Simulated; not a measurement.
# Elastic response of P3_121 (COD entry) BeF2, displaced supercell (162 atoms), part 3 of 3

How stiff is P3_121 (COD entry) BeF2, displaced supercell (162 atoms), and how do its levels respond to strain?

Kohn-Sham DFT, PBE, PAW (set soft_2), plane waves.

The cell: 54 Be and 108 F. The Brillouin zone is sampled at Γ only.

So far. Step 9 (Volume -10 %): The relaxation converged after 4 steps, 4.86 eV below its start, with a largest force component of 0.018 eV/Å. Step 9 (Volume -10 %): Volume -10 %: the energy stands 1.46 eV above that of the reference, at a pressure of 2.47 GPa.

### 10. Stretched by 1 % along x

The relaxed cell is strained along x alone, which gives the stiffness along x and its coupling to y and z.

input.yaml reads:

```yaml
crystal:
  lattice:
    - [14.65882, 0.00014, 9.0e-05]
    - [-7.32929, 12.5697, -0.00045]
    - [6.0e-05, -0.00035, 10.59073]
  atoms:
    [... the 162 atom lines of step 4 ...]
kpoints:
  mp_grid: { grid: [1, 1, 1] }
hamiltonian:
  xc: pbe
scf:
  occupations: { method: fixed }
output:
  forces: true
  eigenvalues: true
  stress: true
relax:
  f_tol: 0.05
  max_steps: 70
```

Run with:

```console
> dft run input.yaml --threads 4 --pin off --max-ram 8192MiB --backend cpu --events-out ev --progress --plain --runs-dir out
```

Numbers of over 12 decimals in the logs are rounded to 6 here.

What it wrote:

```text
[...]
Crystal: 162 atoms, lattice volume = 1951.427 Å³
Basis set: ecut = 420 eV, 38129 PW (Γ), exchange–correlation on 200×200×144 points (8 copies of the dense FFT grid, shifted against one another)
Bands: 594, of which v1, the nominal top of the filled ones, is band 432 counted from 1 (431 counted from 0)
Symmetry: 1 space group operations
[...]
k-points: 1
[...]
SCF iter   1: F=—  HF=-92540.209788 eV  |F-HF|=—  |Δ(HF+E_count)|=         —  Δρ=7.24e-4  dr2=2.22e-3  ethr=1.77e-3  ⟨swp⟩=5.0  Hψ=2091  notcnv=0  defer=155
[...]
SCF iter   6: F=-92540.222175 eV  HF=-92540.222175 eV  |F-HF|=4.70e-9  |Δ(HF+E_count)|=   1.30e-6  Δρ=1.60e-6  dr2=3.02e-8  ethr=1.07e-10  ⟨swp⟩=19.0  Hψ=4551  notcnv=0
SCF 1 converged in 6 iterations: F = -92540.222175 eV  dr2 = 3.02e-8
[...]
relax step   1: F+E_penalty+E_count = -92540.22217475 eV  Δ(F+E_penalty+E_count) = +0.000e0 eV  max|allowed force component| = 9.024e-2 eV/Å  Δτ_max = 0.0000 Å  (6 SCF iters, dr2 threshold 6.25e-5 eV, accepted)
[...]
relax step   2: F+E_penalty+E_count = -92540.24776236 eV  Δ(F+E_penalty+E_count) = -2.559e-2 eV  max|allowed force component| = 6.273e-2 eV/Å  Δτ_max = 0.0062 Å  (6 SCF iters, accepted)
[...]
relax step   3: F+E_penalty+E_count = -92540.28756307 eV  Δ(F+E_penalty+E_count) = -3.980e-2 eV  max|allowed force component| = 3.079e-3 eV/Å  Δτ_max = 0.0341 Å  (7 SCF iters, accepted)
SCF converged after 7 iterations
Free energy (F): -92540.287563 eV
[...]
Internal energy: -92540.287563 eV  (E = F + TS)
E sigma→0 (E₀):  -92540.287563 eV
Fermi energy:    -2.079627 eV
[...]
--- Forces (eV/Å), atoms counted from 1 ---
  atom   1  Be     0.00250350     0.00054165    -0.00029852
  atom   2  Be    -0.00011470    -0.00005405     0.00014846
  atom   3  Be     0.00090181     0.00096790    -0.00041924
  atom   4  F      0.00293094    -0.00139116     0.00057231
  atom   5  F     -0.00233510     0.00026387    -0.00241050
  atom   6  F     -0.00279850    -0.00114650    -0.00163741
  atom   7  F     -0.00171017     0.00084800     0.00243173
  atom   8  F      0.00286100     0.00014515     0.00010103
  atom   9  F     -0.00202660    -0.00079283     0.00208294
  atom  10  Be     0.00301601     0.00056637    -0.00017695
  atom  11  Be    -0.00017080    -0.00059104     0.00039577
  atom  12  Be     0.00055462     0.00154628    -0.00109939
  atom  13  F      0.00260841    -0.00012578    -0.00042377
  atom  14  F     -0.00227257     0.00028927    -0.00248157
[...]
atom 161  F      0.00283311     0.00042434    -0.00007100
  atom 162  F     -0.00198850    -0.00043508     0.00234636
  max |Σ_I F_I| component: 3.15e-5 eV/Å
--- Stress (GPa, compression-positive) ---
       -0.453296      -0.000395      -0.000232
       -0.000395       0.045253       0.078256
       -0.000232       0.078293      -0.027026
  P = ⅓ Tr σ = -0.1450 GPa (-1.450 kbar)
--- Band table (eV) ---
[...]
--- Relaxed structure (3 steps of the walk, 3 accepted, 0 SCFs on fresh bases) ---
  F+E_penalty+E_count = -92540.28756307 eV   max|allowed force component| = 3.079e-3 eV/Å
  atoms:
    - { symbol: Be, position: [0.158730, 0.999412, 0.166760] }
    - { symbol: Be, position: [0.999090, 0.158326, 0.333763] }
    - { symbol: Be, position: [0.173512, 0.173830, 0.499784] }
    - { symbol: F, position: [0.139390, 0.084698, 0.102042] }
[...]
- { symbol: F, position: [0.860469, 0.945633, 0.564755] }
```

Wall time 67 s (4 threads of Intel Xeon Platinum 8488C (Sapphire Rapids), shared host); peak memory 3.1 GiB; 4.3 min of CPU time.

The relaxation converged after 3 steps, 0.0654 eV below its start, with a largest force component of 0.0031 eV/Å.

Stretched by 1 % along x: the energy stands 0.0235 eV above that of the reference, at a pressure of -0.145 GPa.

### 11. Compressed by 1 % along x

The relaxed cell is strained along x alone, which gives the stiffness along x and its coupling to y and z.

input.yaml, the sections that differ from step 10:

```yaml
crystal:
  lattice:
    - [14.36854, 0.00014, 9.0e-05]
    - [-7.18415, 12.5697, -0.00045]
    - [6.0e-05, -0.00035, 10.59073]
  atoms:
    [... the 162 atom lines of step 4 ...]
# kpoints, hamiltonian, scf, output, relax: as in step 10
```

What it wrote:

```text
[...]
Crystal: 162 atoms, lattice volume = 1912.784 Å³
Basis set: ecut = 420 eV, 37359 PW (Γ), exchange–correlation on 200×200×144 points (8 copies of the dense FFT grid, shifted against one another)
Bands: 594, of which v1, the nominal top of the filled ones, is band 432 counted from 1 (431 counted from 0)
Symmetry: 1 space group operations
[...]
k-points: 1
[...]
SCF iter   1: F=—  HF=-92540.192068 eV  |F-HF|=—  |Δ(HF+E_count)|=         —  Δρ=7.49e-4  dr2=2.34e-3  ethr=1.77e-3  ⟨swp⟩=5.0  Hψ=2096  notcnv=0  defer=153
[...]
SCF iter   5: F=-92540.206868 eV  HF=-92540.206867 eV  |F-HF|=1.26e-6  |Δ(HF+E_count)|=   6.50e-6  Δρ=7.64e-6  dr2=8.75e-7  ethr=6.63e-10  ⟨swp⟩=3.0  Hψ=889  notcnv=0  defer=159
SCF iter   6: F=-92540.206868 eV  HF=-92540.206868 eV  |F-HF|=2.28e-9  |Δ(HF+E_count)|=   1.38e-6  Δρ=1.59e-6  dr2=2.93e-8  ethr=1.01e-10  ⟨swp⟩=20.0  Hψ=4941  notcnv=0
SCF 1 converged in 6 iterations: F = -92540.206868 eV  dr2 = 2.93e-8
[...]
relax step   1: F+E_penalty+E_count = -92540.20686819 eV  Δ(F+E_penalty+E_count) = +0.000e0 eV  max|allowed force component| = 9.875e-2 eV/Å  Δτ_max = 0.0000 Å  (6 SCF iters, dr2 threshold 6.25e-5 eV, accepted)
[...]
relax step   2: F+E_penalty+E_count = -92540.23187490 eV  Δ(F+E_penalty+E_count) = -2.501e-2 eV  max|allowed force component| = 6.789e-2 eV/Å  Δτ_max = 0.0059 Å  (6 SCF iters, accepted)
[...]
relax step   3: F+E_penalty+E_count = -92540.26580323 eV  Δ(F+E_penalty+E_count) = -3.393e-2 eV  max|allowed force component| = 2.912e-3 eV/Å  Δτ_max = 0.0299 Å  (7 SCF iters, accepted)
SCF converged after 7 iterations
Free energy (F): -92540.265803 eV
[...]
Internal energy: -92540.265803 eV  (E = F + TS)
E sigma→0 (E₀):  -92540.265803 eV
Fermi energy:    -1.943860 eV
[...]
Σ components = -92540.265803   (vs F -92540.265803, Δ=0.00e0)
--- Forces (eV/Å), atoms counted from 1 ---
  atom   1  Be    -0.00225815     0.00084289    -0.00028133
  atom   2  Be    -0.00107011     0.00251622    -0.00100716
  atom   3  Be    -0.00051204    -0.00163220     0.00078327
  atom   4  F     -0.00226087    -0.00072791    -0.00059510
[...]
atom 162  F      0.00226716     0.00001496    -0.00153222
  max |Σ_I F_I| component: 1.93e-5 eV/Å
--- Stress (GPa, compression-positive) ---
        0.584166      -0.000389      -0.000268
       -0.000389       0.100293      -0.071184
       -0.000268      -0.071139       0.100808
  P = ⅓ Tr σ = 0.2618 GPa (2.618 kbar)
--- Band table (eV) ---
[...]
--- Relaxed structure (3 steps of the walk, 3 accepted, 0 SCFs on fresh bases) ---
  F+E_penalty+E_count = -92540.26580323 eV   max|allowed force component| = 2.912e-3 eV/Å
  atoms:
    - { symbol: Be, position: [0.156979, 0.999411, 0.166758] }
    - { symbol: Be, position: [0.999491, 0.157638, 0.333156] }
    - { symbol: Be, position: [0.174603, 0.174517, 0.500393] }
    - { symbol: F, position: [0.137334, 0.085745, 0.103525] }
[...]
- { symbol: F, position: [0.859877, 0.946620, 0.563376] }
```

Run time: 64 s. Hardware: 4 threads; peak memory 3.1 GiB.

The relaxation converged after 3 steps, 0.0589 eV below its start, with a largest force component of 0.0029 eV/Å.

Compressed by 1 % along x: the energy stands 0.0452 eV above that of the reference, at a pressure of 0.262 GPa.

### 12. Sheared by 2 % in xy

A shear of the relaxed cell gives the modulus that volume changes can't reach.

input.yaml, the sections that differ from step 11:

```yaml
crystal:
  lattice:
    - [14.51368, 0.14528, 9.0e-05]
    - [-7.13102, 12.49713, -0.00045]
    - [6.0e-05, -0.00035, 10.59073]
  atoms:
    [... the 162 atom lines of step 4 ...]
# kpoints, hamiltonian, scf, output, relax: as in step 11
```

What it wrote:

```text
[...]
Crystal: 162 atoms, lattice volume = 1931.912 Å³
Basis set: ecut = 420 eV, 37711 PW (Γ), exchange–correlation on 200×200×144 points (8 copies of the dense FFT grid, shifted against one another)
Bands: 594, of which v1, the nominal top of the filled ones, is band 432 counted from 1 (431 counted from 0)
Symmetry: 1 space group operations
[...]
k-points: 1
[...]
SCF iter   1: F=—  HF=-92540.159527 eV  |F-HF|=—  |Δ(HF+E_count)|=         —  Δρ=7.38e-4  dr2=2.32e-3  ethr=1.77e-3  ⟨swp⟩=5.0  Hψ=2107  notcnv=0  defer=154
[...]
SCF iter   5: F=-92540.171859 eV  HF=-92540.171858 eV  |F-HF|=1.08e-6  |Δ(HF+E_count)|=   6.67e-6  Δρ=7.23e-6  dr2=8.85e-7  ethr=6.89e-10  ⟨swp⟩=3.0  Hψ=969  notcnv=0  defer=159
SCF iter   6: F=-92540.171859 eV  HF=-92540.171859 eV  |F-HF|=2.56e-8  |Δ(HF+E_count)|=   1.22e-6  Δρ=2.39e-6  dr2=6.41e-8  ethr=1.02e-10  ⟨swp⟩=20.0  Hψ=4961  notcnv=0
SCF 1 converged in 6 iterations: F = -92540.171859 eV  dr2 = 6.41e-8
[...]
relax step   1: F+E_penalty+E_count = -92540.17185897 eV  Δ(F+E_penalty+E_count) = +0.000e0 eV  max|allowed force component| = 2.099e-1 eV/Å  Δτ_max = 0.0000 Å  (6 SCF iters, dr2 threshold 6.25e-5 eV, accepted)
[...]
relax step   2: F+E_penalty+E_count = -92540.20194228 eV  Δ(F+E_penalty+E_count) = -3.008e-2 eV  max|allowed force component| = 1.448e-1 eV/Å  Δτ_max = 0.0044 Å  (5 SCF iters, dr2 threshold 2.75e-6 eV, accepted)
[...]
relax step   3: F+E_penalty+E_count = -92540.24357056 eV  Δ(F+E_penalty+E_count) = -4.163e-2 eV  max|allowed force component| = 5.982e-3 eV/Å  Δτ_max = 0.0274 Å  (7 SCF iters, accepted)
SCF converged after 7 iterations
Free energy (F): -92540.243571 eV
[...]
Internal energy: -92540.243571 eV  (E = F + TS)
E sigma→0 (E₀):  -92540.243571 eV
Fermi energy:    -2.010881 eV
[...]
Σ components = -92540.243571   (vs F -92540.243571, Δ=0.00e0)
--- Forces (eV/Å), atoms counted from 1 ---
  atom   1  Be     0.00003592     0.00598205     0.00306723
  atom   2  Be     0.00197175     0.00289706    -0.00165577
  atom   3  Be    -0.00159104     0.00218015    -0.00133504
  atom   4  F      0.00044941     0.00000677     0.00102997
[...]
atom 162  F     -0.00265925    -0.00198465    -0.00171949
  max |Σ_I F_I| component: 1.96e-5 eV/Å
--- Stress (GPa, compression-positive) ---
        0.060750      -0.490302       0.150757
       -0.490302       0.057801       0.005583
        0.150759       0.005623       0.031347
  P = ⅓ Tr σ = 0.0500 GPa (0.500 kbar)
--- Band table (eV) ---
[...]
--- Relaxed structure (3 steps of the walk, 3 accepted, 0 SCFs on fresh bases) ---
  F+E_penalty+E_count = -92540.24357056 eV   max|allowed force component| = 5.982e-3 eV/Å
  atoms:
    - { symbol: Be, position: [0.158076, 0.999832, 0.167431] }
    - { symbol: Be, position: [0.999498, 0.157553, 0.333095] }
    - { symbol: Be, position: [0.173452, 0.173775, 0.499772] }
    - { symbol: F, position: [0.138045, 0.086553, 0.104655] }
[...]
- { symbol: F, position: [0.859054, 0.946599, 0.562307] }
```

Run time: 63 s. Hardware: 4 threads; peak memory 3 GiB.

The relaxation converged after 3 steps, 0.0717 eV below its start, with a largest force component of 0.0060 eV/Å.

Sheared by 2 % in xy: the energy stands 0.0675 eV above that of the reference, at a pressure of 0.0500 GPa.

### 13. Pressure against volume

Atoms are relaxed at each volume, in the scaled cell.

```
volume change (%)  volume (Å³/atom)  energy change (meV/atom)  pressure (GPa)  largest move on relaxing (Å)  bonds  gap (eV)
              -10            10.734                      9.02            2.47                          0.18    216                8.63
               -6            11.211                      2.88            1.33                          0.12    216                8.48
               -3            11.569                      0.83            0.67                          0.06    216                8.38
               +0            11.927                      0.00            0.03                             -    216                8.28
               +3            12.284                      0.29           -0.57                          0.07    216                8.19
               +6            12.642                      1.81           -1.36                          0.15    216                8.10
```

### 14. Uniaxial strain and shear

Stress (GPa, compression positive) less that of the relaxed cell, atoms relaxed:

```
                   strain      xx     yy      zz      xy  energy change (meV/atom)
 stretched by 1 % along x  -0.494  0.006  -0.022   0.001                      0.14
compressed by 1 % along x   0.544  0.061   0.106   0.001                      0.28
     sheared by 2 % in xy   0.020  0.018   0.036  -0.489                      0.42
```

### 15. Outcome

The bulk modulus, from the slope of pressure against ln V over the three points nearest the relaxed volume, is 20.7 GPa; between neighbouring points the slope runs 26, 21, 21, 20 and 28 GPa from the smallest volume up, without a steady fall, so no pressure derivative is given. The curvature of the energy over the same three points gives 16.6 GPa instead, so stress and energy disagree and the modulus is uncertain by that much. The gap goes from 8.63 eV at the smallest volume to 8.10 eV at the largest, -3.2 eV per unit of ln V by a straight line, on the run's k-points. In the Cartesian axes of the cell, finite differences give C11 = 51.9, C12 = 2.75, C13 = 6.39 and C66 = 24.4 GPa (the shear of 2 % is the engineering strain, εxy = 0.01).

**Limits.** Strains are finite and relaxations stop at the force tolerance of the input, which can leave moduli too stiff; they are those of a static cell at zero temperature. Volumes are changed with the cell's shape held, so in an anisotropic solid the modulus lies over the one under free hydrostatic load. The program notes that the SCF threshold of the relaxations is loose for the stress. Forces of over 1 eV/Å at the start, largest on Be, show that the listed positions lie far from a minimum at this level.

The DFT runs together took 11 min of wall time.

[Logs are printed without paths, hosts, clocks, repeated set-up lines and the standing remarks that a program may print on its own settings, such as how far it seeks lower states.]

[Hosts, paths, dates, database ids (printed as entryN), source tags and the programs' standing remarks are cut or masked in the printed files.]
